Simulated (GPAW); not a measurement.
**MnO2 (Pyrolusite): what the settings do to the optical spectrum**

Aim: to see which settings the spectrum of MnO2 (Pyrolusite) depends on, and what each costs.

Program: GPAW 26.7.0. Level of theory: DFT, PBE, plane-wave PAW (GPAW data sets), scalar-relativistic, RPA, optical limit. Results are calculated unless marked as measured.

## 1. The structure

It takes space group P4_2/mnm (No. 136, tetragonal). The conventional cell has a = 4.398 Å, b = 4.398 Å, c = 2.873 Å, α = 90.00°, β = 90.00°, γ = 90.00°. Mn has 6 O at 1.88 to 1.90 Å nearest. O has 3 Mn at 1.88 to 1.90 Å nearest. Farther neighbours and most contacts between anions are not listed.

Structure file:

```xyz
6
Lattice="4.3983 0.0000 0.0000 0.0000 4.3983 0.0000 0.0000 0.0000 2.8730" Properties=species:S:1:pos:R:3 pbc="T T T"
Mn    2.1991    2.1991    1.4365
Mn    0.0000    0.0000    0.0000
O     3.5413    0.8570    1.4365
O     3.0562    3.0562    0.0000
O     0.8570    3.5413    1.4365
O     1.3421    1.3421    0.0000
```

## 2. Bands for the response

The response needs many more empty bands than the density does.

This step: DFT, PBE, plane-wave PAW (GPAW data sets), scalar-relativistic, bands at fixed density (GPAW 26.7.0).

The input, nscf.py:

```python
from ase.dft.bandgap import bandgap
from gpaw import GPAW, FermiDirac

calc = GPAW('gs.gpw').fixed_density(kpts={'size': (8, 8, 12), 'gamma': True}, nbands=55, convergence={'bands': 49},
                                    occupations=FermiDirac(0.05), txt='nscf.txt')
print('gap (eV)', bandgap(calc, output=None)[0])
print('direct gap (eV)', bandgap(calc, direct=True, output=None)[0])
calc.write('full.gpw', mode='all')
```

Run with:

```
> OMP_NUM_THREADS=1 python nscf.py
```

Numbers of over 12 decimals in the logs are rounded to 6 here.

The log of the run:

```text
Diagonalizing LCAO Hamiltonian
Converting LCAO to pw mode
convergence criteria:
- Maximum integral of absolute [eigenst]ate change: 4e-08 eV^2 / valence electron
maximum number of iterations: 150

SCF iterations
|iter     |      energy | eigst |  dens |  magmom |
|iter:   1||             | +2.34 |       |  +5.9908|
|iter:   2||             | +1.13 |       |  +5.9908|
|iter:   3||             | -0.11 |       |  +5.9908|
[...]
|iter:   9||             | -6.07 |       |  +5.9908|
|iter:  10||             | -6.93 |       |  +5.9908|
|iter:  11||             | -7.68c|       |  +5.9908|
SCF steps: 11
  __  _  _
 | _ |_)|_||  |
 |__||  | ||/\| - 26.7.0

Versions:
  Python: 3.12.14
  ASE:    3.29.0
  Numpy:  2.5.5
  Scipy:  1.18.1
  Libxc:  7.0.0

Input parameters:
  mode=PW(ecut=450.000000),
  convergence={'bands': 49},
  gpts=array([24, 24, 15]),
  kpts=MonkhorstPack(size=(8, 8, 12), gamma=True),
  maxiter=150,
  nbands=55,
  occupations=Occupations(name='fermi-dirac', width=0.05, fixmagmom=False),
  parallel={},
  xc=XC(name='PBE')

--- standard output ---
gap (eV) 0.0
direct gap (eV) 0.0
```

Run time: 5.3 min. Hardware: 1 thread of Arm Neoverse V2, shared host; peak memory 0.55 GiB.

## 3. Dielectric function, RPA

Transitions between filled and empty bands, summed over the zone, give the optical response, so mesh, band count and broadening shape it.

The induced potential is part of this response.

This step: DFT, PBE, plane-wave PAW (GPAW data sets), scalar-relativistic, RPA, optical limit (GPAW 26.7.0).

The input, df.py:

```python
from gpaw.response.df import DielectricFunction

df = DielectricFunction('full.gpw', frequencies={'type': 'nonlinear', 'domega0': 0.03, 'omega2': 8},
                        ecut=50,
                        eta=0.2,
                        nbands=49,
                        rate=0.05,
                        txt='df.txt')
for direction in ['x', 'z']:
    df.get_dielectric_function(xc='RPA', direction=direction, filename=f'df_{direction}.csv')
```

Run with:

```
> OMP_NUM_THREADS=1 python df.py
```

The log of the run:

```text
Using integrator: PointIntegrator
NonLinearFrequencyDescriptor(from 0.000 to 110.490 eV, 549 points)
Nonperiodic BCs:  [False False False]
Using integrator: PointIntegrator
NonLinearFrequencyDescriptor(from 0.000 to 110.490 eV, 549 points)
Nonperiodic BCs:  [False False False]
Using integrator: PointIntegrator

Calculating chi0 body with:
    Ground state adapter containing:
    Number of spins: 2
    Number of kpoints: 768
    Number of irreducible kpoints: 147
    Number of completely occupied states: 23
    Number of partially occupied states: 32

[...]
Integral kind: spectral function wings

Calculating drude chi0 with:
    Number of frequency points:549
    Plasma frequency decay rate: 0.05 eV

    Ground state adapter containing:
    Number of spins: 2
    Number of kpoints: 768
    Number of irreducible kpoints: 147
    Number of completely occupied states: 23
    Number of partially occupied states: 32

Symmetries of q_c:
    Direct symmetries (Uq -> q): 8
    Indirect symmetries (TUq -> q): 0
In total 8 allowed symmetries.

147 groups of equivalent kpoints. 80.859375% reduction.

Integral kind: intraband
Plasma frequency:
[[0.43+0.j 0.01+0.j 0.  +0.j]
 [0.01+0.j 0.43+0.j 0.  +0.j]
 [0.  +0.j 0.  +0.j 0.47+0.j]]
```

Elapsed: 84 s, on 1 thread; peak memory 0.32 GiB.

Sum at mesh points, not converged in k. The Im ε by photon energy; read off at these points:

| photon energy (eV) | E ∥ x | E ∥ z |
| --- | --- | --- |
| 0.50 | 0.674 | 0.836 |
| 1.00 | 1.39 | 1.63 |
| 1.50 | 4.19 | 4.40 |
| 2.00 | 7.57 | 7.56 |
| 2.36 | 8.31 | 8.26 |
| 2.50 | 8.11 | 8.79 |
| 3.00 | 7.30 | 8.77 |
| 3.50 | 7.26 | 8.93 |
| 4.00 | 6.61 | 8.75 |
| 4.29 | 6.55 | 9.07 |
| 4.50 | 6.33 | 8.63 |
| 5.00 | 6.61 | 7.42 |
| 5.50 | 5.78 | 6.98 |
| 6.00 | 4.88 | 6.58 |
| 6.50 | 4.60 | 6.42 |
| 7.00 | 3.31 | 5.99 |
| 7.50 | 2.41 | 3.88 |
| 8.00 | 1.66 | 2.50 |
| 8.50 | 1.35 | 1.75 |
| 9.00 | 1.14 | 1.14 |
| 9.50 | 1.02 | 0.918 |
| 10.00 | 0.910 | 0.706 |
| 10.50 | 0.748 | 0.586 |
| 11.00 | 0.823 | 0.543 |
| 11.50 | 0.827 | 0.514 |
| 12.00 | 0.992 | 0.775 |
| 12.50 | 1.04 | 0.777 |
| 13.00 | 1.05 | 0.715 |
| 13.50 | 1.18 | 0.830 |
| 14.00 | 1.30 | 0.978 |
| 14.50 | 1.27 | 1.04 |
| 15.00 | 1.27 | 1.19 |
| 15.50 | 1.47 | 1.36 |
| 16.00 | 1.47 | 1.58 |
| 16.50 | 1.33 | 1.66 |
| 17.00 | 1.40 | 1.95 |
| 17.50 | 1.43 | 1.88 |
| 18.00 | 1.52 | 1.99 |
| 18.50 | 1.56 | 2.06 |
| 19.00 | 1.67 | 1.93 |
| 19.50 | 1.81 | 1.68 |
| 20.00 | 1.82 | 1.68 |
| 20.31 | 1.87 | 1.69 |
| 20.50 | 1.83 | 1.66 |
| 21.00 | 1.71 | 1.61 |
| 21.50 | 1.61 | 1.52 |
| 22.00 | 1.53 | 1.23 |
| 22.50 | 1.38 | 1.35 |
| 23.00 | 1.31 | 1.54 |
| 23.50 | 1.30 | 1.43 |
| 24.00 | 1.36 | 1.27 |

The most distinct maxima of the Im ε (E ∥ x) lie at 2.36 and 20.31 eV, the highest at 2.36 eV.

## 4. Broadening, 0.5 eV

The broadening is typed; it stands in for lifetimes and for the finite mesh, and it sets peak heights.

The input, df.py:

```python
from gpaw.response.df import DielectricFunction

df = DielectricFunction('full.gpw', frequencies={'type': 'nonlinear', 'domega0': 0.03, 'omega2': 8},
                        ecut=50,
                        eta=0.5,
                        nbands=49,
                        rate=0.05,
                        txt='df.txt')
for direction in ['x']:
    df.get_dielectric_function(xc='RPA', direction=direction, filename=f'df_{direction}.csv')
```

Run with:

```
> OMP_NUM_THREADS=1 python df.py
```

The log of the run:

```text
Using integrator: PointIntegrator
NonLinearFrequencyDescriptor(from 0.000 to 110.490 eV, 549 points)
Nonperiodic BCs:  [False False False]
Using integrator: PointIntegrator
NonLinearFrequencyDescriptor(from 0.000 to 110.490 eV, 549 points)
Nonperiodic BCs:  [False False False]
Using integrator: PointIntegrator

Calculating chi0 body with:
    Ground state adapter containing:
    Number of spins: 2
    Number of kpoints: 768
    Number of irreducible kpoints: 147
    Number of completely occupied states: 23
    Number of partially occupied states: 32

[...]
Integral kind: spectral function wings

Calculating drude chi0 with:
    Number of frequency points:549
    Plasma frequency decay rate: 0.05 eV

    Ground state adapter containing:
    Number of spins: 2
    Number of kpoints: 768
    Number of irreducible kpoints: 147
    Number of completely occupied states: 23
    Number of partially occupied states: 32

Symmetries of q_c:
    Direct symmetries (Uq -> q): 8
    Indirect symmetries (TUq -> q): 0
In total 8 allowed symmetries.

147 groups of equivalent kpoints. 80.859375% reduction.

Integral kind: intraband
Plasma frequency:
[[0.43+0.j 0.01+0.j 0.  +0.j]
 [0.01+0.j 0.43+0.j 0.  +0.j]
 [0.  +0.j 0.  +0.j 0.47+0.j]]
```

Wall time 84 s (1 thread); peak memory 0.32 GiB.

The runs together. Im ε against photon energy; read off at these points:

| photon energy (eV) | base run | broadening, 0.5 eV |
| --- | --- | --- |
| 1.0 | 1.39 | 1.89 |
| 2.0 | 7.57 | 5.94 |
| 2.4 | 8.28 | 6.67 |
| 2.5 | 8.11 | 6.70 |
| 3.0 | 7.30 | 6.60 |
| 4.0 | 6.61 | 6.17 |
| 5.0 | 6.61 | 5.82 |
| 6.0 | 4.88 | 4.69 |
| 7.0 | 3.31 | 3.27 |
| 8.0 | 1.66 | 1.90 |
| 9.0 | 1.14 | 1.30 |
| 10.0 | 0.910 | 1.01 |
| 11.0 | 0.823 | 0.910 |
| 12.0 | 0.992 | 1.02 |
| 13.0 | 1.05 | 1.11 |
| 14.0 | 1.30 | 1.26 |
| 15.0 | 1.27 | 1.31 |
| 16.0 | 1.47 | 1.41 |
| 17.0 | 1.40 | 1.39 |
| 18.0 | 1.52 | 1.49 |
| 19.0 | 1.67 | 1.63 |
| 20.0 | 1.82 | 1.74 |
| 20.3 | 1.87 | 1.74 |
| 21.0 | 1.71 | 1.65 |
| 22.0 | 1.53 | 1.48 |
| 23.0 | 1.31 | 1.31 |
| 24.0 | 1.36 | 1.29 |

## 5. Tetrahedron sum

Tetrahedron integration interpolates energies linearly between mesh points.

Changes to df.py since step 4:

```diff
@@ -4,4 +4,5 @@
                         ecut=50,
-                        eta=0.5,
+                        eta=0.2,
                         nbands=49,
+                        integrationmode='tetrahedron integration',
                         rate=0.05,
```

Run with:

```
> OMP_NUM_THREADS=1 python df.py
```

The log of the run:

```text
Using integrator: TetrahedronIntegrator
NonLinearFrequencyDescriptor(from 0.000 to 110.490 eV, 549 points)
Nonperiodic BCs:  [False False False]
Using integrator: TetrahedronIntegrator
NonLinearFrequencyDescriptor(from 0.000 to 110.490 eV, 549 points)
Nonperiodic BCs:  [False False False]
Using integrator: TetrahedronIntegrator

Calculating chi0 body with:
    Ground state adapter containing:
    Number of spins: 2
    Number of kpoints: 768
    Number of irreducible kpoints: 147
    Number of completely occupied states: 23
    Number of partially occupied states: 32

[...]
In total 8 allowed symmetries.

147 groups of equivalent kpoints. 80.859375% reduction.

Calculating drude chi0 with:
    Number of frequency points:549
    Plasma frequency decay rate: 0.05 eV

    Ground state adapter containing:
    Number of spins: 2
    Number of kpoints: 768
    Number of irreducible kpoints: 147
    Number of completely occupied states: 23
    Number of partially occupied states: 32

Symmetries of q_c:
    Direct symmetries (Uq -> q): 8
    Indirect symmetries (TUq -> q): 0
In total 8 allowed symmetries.

147 groups of equivalent kpoints. 80.859375% reduction.

Plasma frequency:
[[0.22+0.j 0.  +0.j 0.  +0.j]
 [0.  +0.j 0.22+0.j 0.  +0.j]
 [0.  +0.j 0.  +0.j 0.19+0.j]]
```

It took 1.9 min on 1 thread; peak memory 0.32 GiB.

The tetrahedron sum gives smoother curves; where it departs from the point sum, at least one of the two isn't converged on this mesh.

The runs together. Im ε against photon energy; read off at these points:

| photon energy (eV) | base run | tetrahedron sum |
| --- | --- | --- |
| 0.50 | 0.674 | 0.595 |
| 1.00 | 1.39 | 1.30 |
| 1.50 | 4.19 | 3.65 |
| 2.00 | 7.57 | 7.17 |
| 2.36 | 8.31 | 8.80 |
| 2.50 | 8.11 | 8.51 |
| 3.00 | 7.30 | 7.49 |
| 3.50 | 7.26 | 7.38 |
| 4.00 | 6.61 | 6.63 |
| 4.50 | 6.33 | 6.38 |
| 5.00 | 6.61 | 6.50 |
| 5.50 | 5.78 | 5.79 |
| 6.00 | 4.88 | 5.05 |
| 6.50 | 4.60 | 4.56 |
| 7.00 | 3.31 | 3.37 |
| 7.50 | 2.41 | 2.44 |
| 8.00 | 1.66 | 1.68 |
| 8.50 | 1.35 | 1.33 |
| 9.00 | 1.14 | 1.13 |
| 9.50 | 1.02 | 1.02 |
| 10.00 | 0.910 | 0.901 |
| 10.50 | 0.748 | 0.797 |
| 11.00 | 0.823 | 0.798 |
| 11.50 | 0.827 | 0.823 |
| 12.00 | 0.992 | 0.984 |
| 12.50 | 1.04 | 1.06 |
| 13.00 | 1.05 | 1.11 |
| 13.50 | 1.18 | 1.17 |
| 14.00 | 1.30 | 1.34 |
| 14.50 | 1.27 | 1.30 |
| 15.00 | 1.27 | 1.28 |
| 15.50 | 1.47 | 1.49 |
| 16.00 | 1.47 | 1.48 |
| 16.50 | 1.33 | 1.33 |
| 17.00 | 1.40 | 1.42 |
| 17.50 | 1.43 | 1.42 |
| 18.00 | 1.52 | 1.53 |
| 18.50 | 1.56 | 1.58 |
| 19.00 | 1.67 | 1.68 |
| 19.50 | 1.81 | 1.82 |
| 20.00 | 1.82 | 1.82 |
| 20.31 | 1.87 | 1.85 |
| 20.50 | 1.83 | 1.84 |
| 21.00 | 1.71 | 1.69 |
| 21.50 | 1.61 | 1.64 |
| 22.00 | 1.53 | 1.53 |
| 22.50 | 1.38 | 1.39 |
| 23.00 | 1.31 | 1.30 |
| 23.50 | 1.30 | 1.30 |
| 24.00 | 1.36 | 1.33 |

## 6. Results

What this shows: The carriers' damping of 0.05 eV is typed, not computed; it shapes the response at the lowest energies. The magnetic state comes from one start and need not be the lowest. The curves end at 24 eV, about where the summed bands run out. In this version of GPAW the matrix elements of the optical limit are incomplete, which can lower ε − 1 by up to a tenth where first-row anions or d states rule, and shift it by more in d metals. GPAW's carrier term has the form −ωp²/(ω + i·rate)², which damps like twice the rate and fails at low energy, so the curves leave the lowest energies out. In the base run the sum runs over mesh points 0.18 Å⁻¹ apart with no interpolation, so peaks are partly noise of the mesh, and the Drude plasma energy, a sum over the Fermi surface, isn't converged. Besides steps told in other documents, this task had 1 step that the program refused or didn't finish; those not told in a step above aren't shown.

[Machine, clock and banner lines and Python warnings are left out of the logs.]

[Logs are printed without paths, hosts, clocks, repeated set-up lines and the standing remarks that a program may print on its own settings, such as how far it seeks lower states.]

[Hosts, paths, dates, database ids (printed as entryN), source tags and the programs' standing remarks are cut or masked in the printed files.]
